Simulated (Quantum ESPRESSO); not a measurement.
# Bilayer BN: surface electronic structure, part 6 of 6

How far below the vacuum do the levels of bilayer BN lie, and where along the normal do they sit?

Quantum ESPRESSO 7.5; DFT, PBEsol, plane waves, ultrasoft GBRV pseudopotentials, scalar-relativistic.

So far. Step 2 (The crystal that the slab is cut from: self-consistent …): At this level the gap is 4.19 eV on the k-mesh of the self-consistent run, which can miss the band edges.

## 8. Bands by layer

The bands are solved at chosen points on the fixed potential, and their plane-wave coefficients give each state's share by layer.

bands.in reads:

```
&control
  calculation = 'bands'
  prefix = 'pes'
  outdir = './tmp'
  pseudo_dir = './pp'
  verbosity = 'high'
/
&system
  ibrav = 0
  nat = 4
  ntyp = 2
  ecutwfc = 40.0
  ecutrho = 200.0
  occupations = 'smearing'
  nbnd = 16
  smearing = 'fd'
  degauss = 0.00147
/
&electrons
  conv_thr = 2.4e-08
  mixing_beta = 0.3
  electron_maxstep = 120
  mixing_mode = 'local-TF'
  diago_full_acc = .true.
/
ATOMIC_SPECIES
N 14.0070 n_pbesol_v1.2.uspp.F.UPF
B 10.8100 b_pbesol_v1.4.uspp.F.UPF
CELL_PARAMETERS angstrom
 2.498239780 0.000000000 0.000000000
 -1.249119890 2.163538110 0.000000000
 0.000000000 0.000000000 18.317848530
ATOMIC_POSITIONS crystal
N 0.333333330 0.666666670 0.590604190
B 0.666666670 0.333333330 0.590512450
N 0.666666670 0.333333330 0.409395810
B 0.333333330 0.666666670 0.409487550
K_POINTS crystal
48
 0.33333333 0.33333333 0.00000000 1
 0.31666667 0.31666667 0.00000000 1
 0.30000000 0.30000000 0.00000000 1
 0.28333333 0.28333333 0.00000000 1
 0.26666667 0.26666667 0.00000000 1
 0.25000000 0.25000000 0.00000000 1
 ! [... 40 more points ...]
 0.36666667 0.26666667 0.00000000 1
 0.35000000 0.30000000 0.00000000 1
```

Command:

```sh
> OMP_NUM_THREADS=1 mpirun -n 4 pw.x -nk 4 -in bands.in > bands.out
```

Log:

```text
[banner, memory and clock lines left out]
Program PWSCF v.7.5 starts

          URL

     Atomic positions and unit cell read from directory:
     ./tmp/pes.save/

     Message from routine setup:
     using ibrav=0 with symmetry is DISCOURAGED, use correct ibrav instead

     G-vector sticks info

     bravais-lattice index     =            0
     lattice parameter (alat)  =       4.7210  a.u.
     unit-cell volume          =     668.1435 (a.u.)^3
     number of atoms/cell      =            4
     number of atomic types    =            2
     number of electrons       =        16.00
     number of Kohn-Sham states=           16
     kinetic-energy cutoff     =      40.0000  Ry
     charge density cutoff     =     200.0000  Ry
     Exchange-correlation= SLA  PW   PSX  PSC
                           (   1   4  10   8   0   0   0)

     celldm(1)=   4.720989  celldm(2)=   0.000000  celldm(3)=   0.000000
     celldm(4)=   0.000000  celldm(5)=   0.000000  celldm(6)=   0.000000

     crystal axes: (cart. coord. in units of alat)
               a(1) = (   1.000000   0.000000   0.000000 )
               a(2) = (  -0.500000   0.866025   0.000000 )
               a(3) = (   0.000000   0.000000   7.332302 )

     reciprocal axes: (cart. coord. in units 2 pi/alat)
               b(1) = (  1.000000  0.577351 -0.000000 )
               b(2) = (  0.000000  1.154701  0.000000 )
               b(3) = (  0.000000 -0.000000  0.136383 )

     PseudoPot. # 1 for N  read from file:
     ./pp/n_pbesol_v1.2.uspp.F.UPF
     Pseudo is Ultrasoft + core correction, Zval =  5.0
     Generated by new atomic code, or converted to UPF format
     Using radial grid of  729 points,  4 beta functions with:
                l(1) =   0
                l(2) =   0
                l(3) =   1
                l(4) =   1
     Q(r) pseudized with  8 coefficients,  rinner =    0.900   0.900   0.900

     PseudoPot. # 2 for B  read from file:
     ./pp/b_pbesol_v1.4.uspp.F.UPF
     Pseudo is Ultrasoft + core correction, Zval =  3.0
     Generated by new atomic code, or converted to UPF format
     Using radial grid of  781 points,  4 beta functions with:
                l(1) =   0
                l(2) =   0
                l(3) =   1
                l(4) =   1
     Q(r) pseudized with  8 coefficients,  rinner =    1.100   1.100   1.100

     atomic species   valence    mass     pseudopotential
     N                 5.00    14.00700     N ( 1.00)
     B                 3.00    10.81000     B ( 1.00)

     12 Sym. Ops., with inversion, found

                                    s                        frac. trans.

      isym =  1     identity

 cryst.   s( 1) = (     1          0          0      )
                  (     0          1          0      )
                  (     0          0          1      )

 cart.    s( 1) = (  1.0000000  0.0000000  0.0000000 )
                  (  0.0000000  1.0000000  0.0000000 )
                  (  0.0000000  0.0000000  1.0000000 )

      isym =  2     180 deg rotation - cart. axis [1,0,0]

 cryst.   s( 2) = (     1          0          0      )
                  (    -1         -1          0      )
                  (     0          0         -1      )

 cart.    s( 2) = (  1.0000000  0.0000000  0.0000000 )
                  (  0.0000000 -1.0000000  0.0000000 )
                  (  0.0000000  0.0000000 -1.0000000 )

      isym =  3     120 deg rotation - cryst. axis [0,0,1]

 cryst.   s( 3) = (     0          1          0      )
                  (    -1         -1          0      )
                  (     0          0          1      )

 cart.    s( 3) = ( -0.5000000 -0.8660258  0.0000000 )
[...]
isym =  4     120 deg rotation - cryst. axis [0,0,-1]

 cryst.   s( 4) = (    -1         -1          0      )
[...]
cart.    s( 4) = ( -0.5000000  0.8660258  0.0000000 )
[...]
isym =  5     180 deg rotation - cryst. axis [0,1,0]

 cryst.   s( 5) = (    -1         -1          0      )
[...]
cart.    s( 5) = ( -0.5000000 -0.8660258  0.0000000 )
[...]
isym =  6     180 deg rotation - cryst. axis [1,1,0]

 cryst.   s( 6) = (     0          1          0      )
[...]
cart.    s( 6) = ( -0.5000000  0.8660258  0.0000000 )
[...]
isym =  7     inversion

 cryst.   s( 7) = (    -1          0          0      )
[...]
cart.    s( 7) = ( -1.0000000  0.0000000  0.0000000 )
[...]
isym =  8     inv. 180 deg rotation - cart. axis [1,0,0]

 cryst.   s( 8) = (    -1          0          0      )
[...]
cart.    s( 8) = ( -1.0000000  0.0000000  0.0000000 )
[...]
isym =  9     inv. 120 deg rotation - cryst. axis [0,0,1]

 cryst.   s( 9) = (     0         -1          0      )
[...]
cart.    s( 9) = (  0.5000000  0.8660258  0.0000000 )
[...]
isym = 10     inv. 120 deg rotation - cryst. axis [0,0,-1]

 cryst.   s(10) = (     1          1          0      )
[...]
cart.    s(10) = (  0.5000000 -0.8660258  0.0000000 )
[...]
isym = 11     inv. 180 deg rotation - cryst. axis [0,1,0]

 cryst.   s(11) = (     1          1          0      )
[...]
Cartesian axes

     site n.     atom                  positions (alat units)
         1        N      tau(   1) = (  -0.0000000   0.5773500   4.3304883  )
         2        B      tau(   2) = (   0.5000000   0.2886750   4.3298156  )
         3        N      tau(   3) = (   0.5000000   0.2886750   3.0018137  )
         4        B      tau(   4) = (  -0.0000000   0.5773500   3.0024864  )

   Crystallographic axes

     site n.     atom                  positions (cryst. coord.)
         1        N      tau(   1) = (  0.3333333  0.6666667  0.5906042  )
         2        B      tau(   2) = (  0.6666667  0.3333333  0.5905124  )
         3        N      tau(   3) = (  0.6666667  0.3333333  0.4093958  )
         4        B      tau(   4) = (  0.3333333  0.6666667  0.4094875  )

     number of k points=    48  Fermi-Dirac smearing, width (Ry)=  0.0015
                       cart. coord. in units 2pi/alat
        k(    1) = (   0.3333333   0.5773505   0.0000000), wk =   0.0416667
        k(    2) = (   0.3166667   0.5484830   0.0000000), wk =   0.0416667
        k(    3) = (   0.3000000   0.5196155   0.0000000), wk =   0.0416667
        k(    4) = (   0.2833333   0.4907480   0.0000000), wk =   0.0416667
        k(    5) = (   0.2666667   0.4618804   0.0000000), wk =   0.0416667
        k(    6) = (   0.2500000   0.4330129   0.0000000), wk =   0.0416667
        k(    7) = (   0.2333333   0.4041454   0.0000000), wk =   0.0416667
        k(    8) = (   0.2166667   0.3752779   0.0000000), wk =   0.0416667
        k(    9) = (   0.2000000   0.3464103   0.0000000), wk =   0.0416667
        k(   10) = (   0.1833333   0.3175428   0.0000000), wk =   0.0416667
[...]
cryst. coord.
[...]
k(   44) = (   0.4166667   0.1666667   0.0000000), wk =   0.0416667
        k(   45) = (   0.4000000   0.2000000   0.0000000), wk =   0.0416667
        k(   46) = (   0.3833333   0.2333333   0.0000000), wk =   0.0416667
        k(   47) = (   0.3666667   0.2666667   0.0000000), wk =   0.0416667
        k(   48) = (   0.3500000   0.3000000   0.0000000), wk =   0.0416667

     Dense  grid:    32039 G-vectors     FFT dimensions: (  24,  24, 160)

     Smooth grid:    22951 G-vectors     FFT dimensions: (  20,  20, 144)

     Dynamical RAM for                 wfc:       0.70 MB

     Dynamical RAM for     wfc (w. buffer):       0.70 MB

     Dynamical RAM for           str. fact:       0.98 MB

     Dynamical RAM for           local pot:       0.00 MB

     Dynamical RAM for          nlocal pot:       1.39 MB

     Dynamical RAM for                qrad:       0.65 MB

     Dynamical RAM for          rho,v,vnew:       3.58 MB

     Dynamical RAM for           G-vectors:       2.01 MB

     Dynamical RAM for          h,s,v(r/c):       0.05 MB

     Dynamical RAM for          <psi|beta>:       0.01 MB

     Dynamical RAM for                 psi:       1.39 MB

     Dynamical RAM for                hpsi:       1.39 MB

     Dynamical RAM for                spsi:       1.39 MB

     Dynamical RAM for      wfcinit/wfcrot:       1.40 MB

     Dynamical RAM for           addusdens:       5.87 MB

     The potential is recalculated from file :
     ./tmp/pes.save/charge-density

     negative rho (up, down):  2.490E-04 0.000E+00
     Starting wfcs are   16 randomized atomic wfcs

     Band Structure Calculation
     Davidson diagonalization with overlap

     Computing kpt #:     1  of    12 on this pool

     Computing kpt #:     2  of    12 on this pool

     Computing kpt #:     3  of    12 on this pool

     Computing kpt #:     4  of    12 on this pool

     Computing kpt #:     5  of    12 on this pool

     Computing kpt #:     6  of    12 on this pool

     Computing kpt #:     7  of    12 on this pool

     Computing kpt #:     8  of    12 on this pool

     Computing kpt #:     9  of    12 on this pool

     Computing kpt #:    10  of    12 on this pool

     Computing kpt #:    11  of    12 on this pool

     Computing kpt #:    12  of    12 on this pool

     ethr =  1.50E-10,  avg # of iterations = 60.0

     End of band structure calculation

          k = 0.3333 0.5774 0.0000 (  2853 PWs)   bands (ev):

   -15.9749 -15.9749 -10.0942 -10.0112  -9.1980  -9.1980  -2.0799  -2.0799
     2.6399   2.6399   9.1738  11.1603  11.3928  11.3928  12.3768  13.6664

          k = 0.3167 0.5485 0.0000 (  2853 PWs)   bands (ev):

   -16.0089 -15.9958 -10.1220 -10.0479  -9.1054  -9.1022  -2.2015  -2.0478
     2.6207   2.7246   9.2368  11.0833  11.1176  11.5427  12.2970  13.2184

          k = 0.3000 0.5196 0.0000 (  2861 PWs)   bands (ev):

   -16.1042 -16.0761 -10.1392 -10.0808  -8.8906  -8.8794  -2.4224  -2.1117
     2.6915   2.8849   9.4083  10.5441  10.8956  11.6789  12.0458  12.4509

          k = 0.2833 0.4907 0.0000 (  2865 PWs)   bands (ev):

   -16.2628 -16.2188 -10.0831 -10.0398  -8.6123  -8.5949  -2.7338  -2.2790
     2.8715   3.1293   9.6308   9.9031  10.4355  11.3509  11.8071  12.0872

          k = 0.2667 0.4619 0.0000 (  2857 PWs)   bands (ev):

   -16.4782 -16.4187  -9.9350  -9.9048  -8.2951  -8.2734  -3.1158  -2.5387
     3.1600   3.4525   9.1531   9.8225   9.9088  10.5819  11.6433  11.7955

          k = 0.2500 0.4330 0.0000 (  2849 PWs)   bands (ev):

[...]
k = 0.2333 0.4041 0.0000 (  2851 PWs)   bands (ev):

[...]
k = 0.2167 0.3753 0.0000 (  2853 PWs)   bands (ev):

[...]
k = 0.2000 0.3464 0.0000 (  2863 PWs)   bands (ev):

[...]
k = 0.1833 0.3175 0.0000 (  2859 PWs)   bands (ev):

[...]
k = 0.4167 0.4330 0.0000 (  2852 PWs)   bands (ev):

[...]
k = 0.4000 0.4619 0.0000 (  2846 PWs)   bands (ev):

[...]
k = 0.3833 0.4907 0.0000 (  2852 PWs)   bands (ev):

[...]
2.5841   2.9063   9.7732  10.4491  11.0522  11.2033  11.5394  12.6685

          k = 0.3667 0.5196 0.0000 (  2845 PWs)   bands (ev):

   -16.0673 -16.0489 -10.2674 -10.2071  -8.8154  -8.7890  -2.3361  -2.0907
     2.5967   2.8136   9.4466  10.8457  11.1854  11.3399  11.9274  13.1010

          k = 0.3500 0.5485 0.0000 (  2853 PWs)   bands (ev):

   -16.0034 -15.9929 -10.1429 -10.0690  -9.0946  -9.0824  -2.1852  -2.0498
     2.6073   2.7159   9.2417  11.1244  11.2060  11.4540  12.2581  13.4735

     XML data file, pseudopotentials, collected wavefunctions

                                        0.00s GPU  (     651 calls)
```

Run time: 17 s. Hardware: 4 MPI ranks of Intel Xeon at 2.50GHz (Skylake/Cascade Lake), shared host.

A(k,E), total over k along the path and E. Zero: valence-band maximum.

Ten even steps from '_' (0.01 eV⁻¹) to '@' (3.73 eV⁻¹), each cell a mean:
```
__________--++====..____________--======::__________________
__________--++::--++--......--++--::==--..__________________
__________==++==....--++++++--....--++++..__________________
________--::..====::............====::::--__________________
______::::____..====--::..::--====::____::::________________
____::--________..--============::________--::..____________
--==--____________..::--------..__________..----------====--
--::____________________..__________________..----::::::::--
____________________________________________________________
____________________________________________________________
____________________________________________________________
____________________________________________________________
____________________________________________________________
____________________________________________________________
++--..______________________________________________..::==++
..----..________________..__________________::::----====::..
____::--..__________::##@@##::____________::--------..______
______::::..______--%%**--**%%++..______::--..______________
________::::..__==**==______--++++--..::::..________________
__________::--++====__________----==##==::__________________
__________..**++**..__________..++----**++--....____________
__________--==++--::..______..::--++::__..--++++++..________
```
Columns: k along the path (Å⁻¹) from 0 to 3.97; rows upwards: E (eV) from -4.45 to 8.95.

A(k,E), top over k along the path and E. Zero: valence-band maximum.

Values in eV⁻¹, 12 rows by 16 columns, each cell a mean:
```
0.00 0.01 0.16 0.46 0.30 0.15 0.05 0.09 0.25 0.37 0.39 0.08 0.01 0.00 0.00 0.00
0.01 0.02 0.34 0.57 0.21 0.19 0.28 0.25 0.13 0.42 0.57 0.06 0.01 0.01 0.01 0.01
0.03 0.23 0.31 0.08 0.43 0.30 0.16 0.22 0.43 0.25 0.16 0.33 0.05 0.04 0.04 0.03
0.52 0.41 0.03 0.02 0.07 0.33 0.47 0.42 0.18 0.03 0.02 0.27 0.43 0.44 0.50 0.51
0.12 0.03 0.01 0.01 0.01 0.03 0.06 0.04 0.02 0.01 0.01 0.03 0.18 0.17 0.13 0.14
0.02 0.01 0.01 0.01 0.01 0.01 0.02 0.02 0.01 0.01 0.01 0.01 0.02 0.02 0.02 0.02
0.03 0.01 0.01 0.01 0.01 0.01 0.02 0.02 0.01 0.01 0.01 0.01 0.02 0.02 0.02 0.03
0.28 0.06 0.01 0.01 0.01 0.03 0.04 0.03 0.02 0.01 0.01 0.02 0.04 0.05 0.11 0.30
0.41 0.46 0.08 0.02 0.03 0.11 0.37 0.21 0.05 0.02 0.03 0.18 0.43 0.52 0.55 0.40
0.03 0.18 0.38 0.07 0.21 1.09 1.18 1.26 0.63 0.11 0.21 0.43 0.26 0.15 0.05 0.02
0.01 0.02 0.24 0.52 0.90 0.42 0.07 0.16 0.74 0.87 0.68 0.17 0.06 0.03 0.01 0.01
0.00 0.01 0.12 0.86 0.82 0.24 0.07 0.15 0.52 0.67 0.60 0.69 0.67 0.30 0.01 0.00
```
Columns: k along the path (Å⁻¹) from 0 to 3.97; rows upwards: E (eV) from -4.45 to 8.95.

A(k,E), middle over k along the path and E. Zero: valence-band maximum.

Ten even steps from '0' (0.001 eV⁻¹) to '9' (0.357 eV⁻¹), each cell a mean:
```
000014586100000147534100000000
000005945852125864862000000000
000017631147775213592000000000
000063232211111123345000000000
000550023221112233005400000000
015610002322222320001641111110
787100000134443100000365566777
631000000001110000000047776556
000000000000000000000001110000
000000000000000000000000000000
000000000000000000000000000000
000000000000000000000000000000
000000000000000000000000000000
000000000000000000000000000000
641000000000000000000000001356
245200000000000000000023345532
003410000001110000000355543100
000441000011001000003431100000
000043100100000100034300000000
000015321000000001443000000000
000002533000000023451000000000
000001362320001324400001100000
```
Columns: k along the path (Å⁻¹) from 0 to 3.97; rows upwards: E (eV) from -4.45 to 8.95.

Peaks of A(k,E) at the labelled points: for each region the eleven nearest the zero at most, each over 6 % of that point's highest, and the highest may be left out; weight and spread sum the levels within three half widths or 0.3 eV, so near peaks share levels. Peaks of the spectral function:

```csv
point,weight on,E (eV),A (1/eV),weight near the peak,rms spread of levels (eV)
K,total,-0.01,3.182,2,0
K,total,4.71,3.183,2,0
K,top,-0.01,1.391,0.874,0
K,top,4.71,1.3,0.817,0
K,middle,-0.01,0.4,0.251,0
K,middle,4.71,0.584,0.367,0
Γ,total,-1.27,6.355,4,0.009
Γ,total,4.85,1.845,2,0.288
Γ,total,5.43,2.061,3,0.42
Γ,total,5.87,1.97,2,0.225
Γ,total,7.51,3.073,2,0.046
Γ,top,-1.27,3.133,1.973,0.009
Γ,top,4.85,0.634,0.731,0.288
Γ,top,5.43,0.691,0.799,0.342
Γ,top,7.51,0.605,0.393,0.046
Γ,middle,-1.27,0.087,0.055,0.009
Γ,middle,4.85,0.235,0.153,0.146
Γ,middle,5.87,0.142,0.089,0.145
Γ,middle,7.55,0.424,0.266,0.019
M,total,-4.11,3.175,2,0.017
M,total,-1.17,1.811,2,0.265
M,total,-0.65,1.807,2,0.265
M,total,4.43,1.709,1,0
M,total,5.15,1.711,1,0
M,top,-4.11,1.559,0.983,0.017
M,top,-1.17,0.761,0.863,0.265
M,top,-0.65,0.801,0.863,0.265
M,top,4.43,0.647,0.375,0
M,top,5.15,0.717,0.422,0
M,middle,-4.11,0.057,0.035,0.016
M,middle,-1.17,0.29,0.275,0.258
M,middle,-0.67,0.205,0.275,0.258
M,middle,4.43,0.415,0.249,0
M,middle,5.15,0.277,0.156,0
```

States with weight above 0.08 nearest the zero at K of the zone, within the window kept, -4.7 to 9.2 eV (levels that the program groups as degenerate share a row):

```csv
E (eV),"weight, total","weight, top","weight, middle"
0.00,2.00,0.87,0.25
4.72,2.00,0.82,0.37
```

States with weight above 0.08 nearest the zero at Γ of the zone, within the window kept, -4.7 to 9.2 eV (levels that the program groups as degenerate share a row):

```csv
E (eV),"weight, total","weight, top","weight, middle"
-1.28,2.00,0.99,0.03
-1.26,2.00,0.99,0.03
4.85,1.00,0.35,0.14
5.43,1.00,0.38,0.01
5.88,1.00,0.07,0.08
7.47,1.00,0.17,0.01
7.56,1.00,0.23,0.26
```

States with weight above 0.08 nearest the zero at M of the zone, within the window kept, -4.7 to 9.2 eV (levels that the program groups as degenerate share a row):

```csv
E (eV),"weight, total","weight, top","weight, middle"
-4.12,1.00,0.49,0.02
-4.09,1.00,0.49,0.02
-1.18,1.00,0.42,0.17
-0.65,1.00,0.45,0.11
4.44,1.00,0.38,0.25
5.16,1.00,0.42,0.16
```

## 9. What came out

- ionisation potential: 5.90 eV
- electron affinity (Kohn–Sham): 1.50 eV

The valence top of bilayer BN lies 5.90 eV below the vacuum and the lowest empty level 1.50 eV. The gap on the path is indirect, from a point between K and Γ to M. The scalar-relativistic gap is 0.24 eV wider than in the crystal as given, the usual direction, since the bands that disperse along the stacking narrow in few sheets; relaxation of the sheet may add to it. The in-plane lattice is the parent's, not this functional's own, and band edges are sensitive to such strain. Where the k-mesh misses a band edge that the path finds, ionisation potential and affinity are moved to the path's edges (step: bands potential). The affinity uses the Kohn–Sham gap, which is too small, so the true affinity is lower and the true ionisation potential usually higher.

[Logs are printed without paths, hosts, clocks, repeated set-up lines and the standing remarks that a program may print on its own settings, such as how far it seeks lower states.]

[Hosts, paths, dates, database ids (printed as entryN), source tags and the programs' standing remarks are cut or masked in the printed files.]

[Maps of the electrostatic potential energy from the unnamed code leave out the sawtooth potential of an applied field or a dipole correction, so their vacuum need not be flat; work functions include it.]
